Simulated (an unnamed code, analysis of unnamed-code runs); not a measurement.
# Migration in Ge3N4 (P6_3/m): H turning about N, charge +1, part 2 of 2

Aim: the barrier of one jump in Ge3N4 (P6_3/m) at charge +1: H turning about N. The model is a cell of 56 host atoms with 1 H put in; H is the atom that moves.

unnamed code; plane-wave PAW DFT, PBEsol; relaxation of all atoms of a defect supercell at fixed charge in a uniform background; PAW set soft_1.

So far: Set-up; Relaxation of the start point, charge +1.

## 3. Relaxation of the end point, charge +1

The end point is relaxed in the same cell and settings, so that the two energies compare. Atoms more than 3.2 Å from the middle of the hop start where the first relaxation left them, the nearer ones on or close to their ideal places, with small random displacements.

Input file qp1.end/input.yaml:

```yaml
crystal:
  lattice:
    - [8.05725114, -3.0e-08, 0.0]
    - [-4.02862554, 6.97778418, 0.0]
    - [0.0, 0.0, 12.33860571]
  atoms:
    - { symbol: Ge, position: [0.83080299, 0.2376464, 0.1871947] }
    - { symbol: Ge, position: [0.59301332, 0.83021366, 0.06269293] }
    - { symbol: Ge, position: [0.23685081, 0.40576147, 0.06272952] }
    - { symbol: Ge, position: [0.76322582, 0.59353408, 0.18718431] }
    - { symbol: Ge, position: [0.4074448, 0.16981192, 0.1872147] }
    - { symbol: Ge, position: [0.16890511, 0.76202177, 0.06273332] }
    - { symbol: "N", position: [0.6673495, 0.33405973, 0.18796833] }
    - { symbol: "N", position: [0.33273159, 0.6656143, 0.06067068] }
    - { symbol: "N", position: [0.66519152, 0.97367318, 0.18744105] }
    - { symbol: "N", position: [0.6973449, 0.67170136, 0.06258497] }
    - { symbol: "N", position: [0.97460877, 0.30320405, 0.06255084] }
    - { symbol: "N", position: [0.02560442, 0.69211206, 0.18752484] }
    - { symbol: "N", position: [0.33071803, 0.02580897, 0.06261451] }
    - { symbol: "N", position: [0.30726011, 0.3326393, 0.18753706] }
    - { symbol: Ge, position: [0.83142765, 0.23939371, 0.43649806] }
    - { symbol: Ge, position: [0.59297488, 0.82999225, 0.31167947] }
    - { symbol: Ge, position: [0.23664368, 0.40583478, 0.31179622] }
    - { symbol: Ge, position: [0.76126421, 0.59248244, 0.43646308] }
    - { symbol: Ge, position: [0.40841423, 0.16890907, 0.43649714] }
    - { symbol: Ge, position: [0.16919455, 0.76222188, 0.31180834] }
    - { symbol: "N", position: [0.66724295, 0.33403608, 0.43828013] }
    - { symbol: "N", position: [0.33333333, 0.66666667, 0.3125] }
    - { symbol: "N", position: [0.66561542, 0.97485127, 0.43651033] }
    - { symbol: "N", position: [0.69735161, 0.67173169, 0.31218002] }
    - { symbol: "N", position: [0.97461544, 0.3032659, 0.31229893] }
    - { symbol: "N", position: [0.02579805, 0.69541739, 0.4375] }
    - { symbol: "N", position: [0.33078685, 0.02577825, 0.31219507] }
    - { symbol: "N", position: [0.30765813, 0.33185302, 0.43673298] }
    - { symbol: Ge, position: [0.83159922, 0.23930708, 0.68802633] }
    - { symbol: Ge, position: [0.5934003, 0.83056246, 0.5625] }
    - { symbol: Ge, position: [0.23716216, 0.4065997, 0.5625] }
    - { symbol: Ge, position: [0.76087135, 0.5927019, 0.68802597] }
    - { symbol: Ge, position: [0.40815088, 0.16823303, 0.6880692] }
    - { symbol: Ge, position: [0.16943754, 0.76283784, 0.5625] }
    - { symbol: "N", position: [0.66717747, 0.33396365, 0.68681792] }
    - { symbol: "N", position: [0.33333333, 0.66666667, 0.5625] }
    - { symbol: "N", position: [0.66744707, 0.97482186, 0.6876386] }
    - { symbol: "N", position: [0.69770764, 0.67148531, 0.56205071] }
    - { symbol: "N", position: [0.97420195, 0.30458261, 0.5625] }
    - { symbol: "N", position: [0.02579805, 0.69541739, 0.6875] }
    - { symbol: "N", position: [0.33038066, 0.02579805, 0.5625] }
    - { symbol: "N", position: [0.304588, 0.32827859, 0.68770574] }
    - { symbol: Ge, position: [0.8312573, 0.23854781, 0.93796528] }
    - { symbol: Ge, position: [0.59593618, 0.832488, 0.81360815] }
    - { symbol: Ge, position: [0.23567908, 0.40207551, 0.81361812] }
    - { symbol: Ge, position: [0.76206569, 0.59307646, 0.93797718] }
    - { symbol: Ge, position: [0.40777927, 0.16910184, 0.93801245] }
    - { symbol: Ge, position: [0.16627696, 0.76277225, 0.81363463] }
    - { symbol: "N", position: [0.66725164, 0.33401074, 0.93678028] }
    - { symbol: "N", position: [0.33333333, 0.66666667, 0.8125] }
    - { symbol: "N", position: [0.66597627, 0.97436579, 0.93787099] }
    - { symbol: "N", position: [0.69563122, 0.67053479, 0.8127562] }
    - { symbol: "N", position: [0.97463081, 0.30432338, 0.81260526] }
    - { symbol: "N", position: [0.02468457, 0.69220062, 0.93787567] }
    - { symbol: "N", position: [0.33176425, 0.02526642, 0.8128256] }
    - { symbol: "N", position: [0.30690524, 0.33148322, 0.93785307] }
    - { symbol: H, position: [0.205925, 0.538211, 0.5625] }
total_charge: 1
basis:
  ecutwfc: 420
  xc_grid: 2
hamiltonian:
  xc: pbesol
  pseudopotentials: { kind: paw, paw: { folder: soft_1 }, xc_functional: pbe }
kpoints:
  mp_grid: { grid: [1, 1, 1], shift: [0.25, 0.25, 0.25] }
scf:
  occupations: { method: fixed }
  max_iter: 120
output:
  forces: true
relax:
  f_tol: 0.02
  max_steps: 70
  random_displacement: { amplitude: 0.01, seed: 2387 }
```

Command:

```
$ dft run input.yaml --threads 4 --pin off --max-ram 8478MiB --backend cpu --events-out ev --progress --plain --runs-dir out
```

Numbers of over 12 decimals in the logs are rounded to 6 here.

The log of the run:

```text
[...]
Crystal: 57 atoms, lattice volume = 693.698 Å³
Basis set: ecut = 420 eV, 13655 PW (Γ), exchange–correlation on 108×108×180 points (8 copies of the dense FFT grid, shifted against one another)
Bands: 305, of which v1, the nominal top of the filled ones, is band 248 counted from 1 (247 counted from 0)
Symmetry: 1 space group operations
k-points: 1
[...]
SCF iter   1: F=—  HF=-114250.322783 eV  |F-HF|=—  |Δ(HF+E_count)|=         —  Δρ=1.19e-1  dr2=8.99e1  ethr=3.10e-3  ⟨swp⟩=5.0  Hψ=925  notcnv=0  defer=55
[...]
SCF iter  10: F=-114223.943286 eV  HF=-114223.943285 eV  |F-HF|=1.39e-6  |Δ(HF+E_count)|=   8.11e-6  Δρ=1.55e-5  dr2=1.82e-6  ethr=2.02e-9  ⟨swp⟩=4.0  Hψ=932  notcnv=0
SCF 1 converged in 10 iterations: F = -114223.943286 eV  dr2 = 1.82e-6
[...]
max |Σ_I F_I| component: 4.60e-5 eV/Å
--- Relaxed structure (18 steps of the walk, 18 accepted, 0 SCFs on fresh bases) ---
  F+E_penalty+E_count = -114230.17581234 eV   max|allowed force component| = 4.852e-3 eV/Å
  atoms:
    - { symbol: Ge, position: [0.828558, 0.235494, 0.185248] }
    - { symbol: Ge, position: [0.590775, 0.828070, 0.060741] }
    [... 23 atoms left out ...]
    - { symbol: N, position: [0.022071, 0.689237, 0.434736] }
    [... 3 atoms left out ...]
    - { symbol: Ge, position: [0.602933, 0.835766, 0.559448] }
    - { symbol: Ge, position: [0.229603, 0.390620, 0.559627] }
    [... 2 atoms left out ...]
    - { symbol: Ge, position: [0.158627, 0.764592, 0.559606] }
    [... 1 atom left out ...]
    - { symbol: N, position: [0.330240, 0.663124, 0.576468] }
    [... 2 atoms left out ...]
    - { symbol: N, position: [0.971247, 0.300328, 0.560335] }
    - { symbol: N, position: [0.021594, 0.692080, 0.685748] }
    - { symbol: N, position: [0.328710, 0.024256, 0.560113] }
    [... 8 atoms left out ...]
    - { symbol: N, position: [0.330085, 0.663048, 0.800045] }
    [... 6 atoms left out ...]
    - { symbol: H, position: [0.330417, 0.663217, 0.664760] }
[key lines of the parts left out:]
SCF converged after 3 iterations
Free energy (F): -114230.175812 eV
Fermi energy:    8.597641 eV
```

Wall time 2.2 min (4 threads of Arm Neoverse V2, shared host); peak memory 1.3 GiB.

Relaxation path:

```
step  energy less that of the first step (eV)  largest force component (eV/Å)
   1                                   0.0000                         13.7218
   2                                  -2.3756                          6.0129
   3                                  -3.4690                          1.7528
   4                                  -3.7157                          0.4041
   5                                  -3.8669                          0.6344
   6                                  -4.0383                          1.1623
   7                                  -4.3287                          1.6783
   8                                  -4.6874                          1.7839
   9                                  -5.0902                          1.5697
  10                                  -5.4931                          1.0944
  11                                  -5.8174                          0.9600
  12                                  -6.0831                          0.6191
  13                                  -6.2200                          0.1908
  14                                  -6.2288                          0.1526
  15                                  -6.2321                          0.0691
  16                                  -6.2325                          0.0509
  17                                  -6.2325                          0.0049
  18                                  -6.2325                          0.0049
```

The atoms that moved most (Å, from the sites as typed, ahead of the random displacement):

```
atom      dx      dy      dz  length
 H57   0.500   0.873   1.261   1.613
 N36  -0.010  -0.024   0.172   0.174
 N50  -0.011  -0.024  -0.154   0.157
Ge31   0.004  -0.110  -0.036   0.116
Ge34  -0.093   0.013  -0.036   0.101
 N22  -0.009  -0.021   0.084   0.087
Ge30   0.057   0.037  -0.038   0.078
 N26  -0.004  -0.042  -0.035   0.055
```

Neighbours of H57 at the end:

```
atom  distance (Å)
 N36         1.089
 N50         1.669
Ge31         2.320
Ge30         2.322
Ge34         2.323
Ge45         2.596
Ge44         2.597
Ge48         2.599
 N37         2.614
 N42         2.623
 N40         2.625
```

This step gave:

| Property | Result |
| --- | --- |
| free energy | -114230.1758 eV |
| r.m.s. move of the farther half of the atoms | 0.01567 Å |
| largest move from the ideal geometry of this structure, a common shift of the far atoms taken out | 1.642 Å |

The relaxation gained 6.233 eV and ended with a largest force component of 0.0049 eV/Å. The end lies within 1 meV of the start.

## 4. No path, charge +1

Analysis of the runs above: comparison of two relaxed ends, PBEsol; PAW set soft_1.

It gives:

```yaml
outcome: both ends relax to one structure
largest_difference: 6.36e-4 Å
energy_difference: 3.62e-6 eV
```

## 5. Summary of results

- outcome: both ends relax to one structure

What this shows: Start and end relaxed into one structure, so no band was run. The largest move in the relaxations was 1.6 Å. This doesn't show that a second stable place is lacking: the end was set up from the relaxed start, and an atom can slide across on the way. What this leaves open: one k-point off the zone centre stands for the whole zone; periodic copies of the defect are only 8.1 Å apart.

[Logs are printed without paths, hosts, clocks, repeated set-up lines and the standing remarks that a program may print on its own settings, such as how far it seeks lower states.]

[Hosts, paths, dates, database ids (printed as entryN), source tags and the programs' standing remarks are cut or masked in the printed files.]
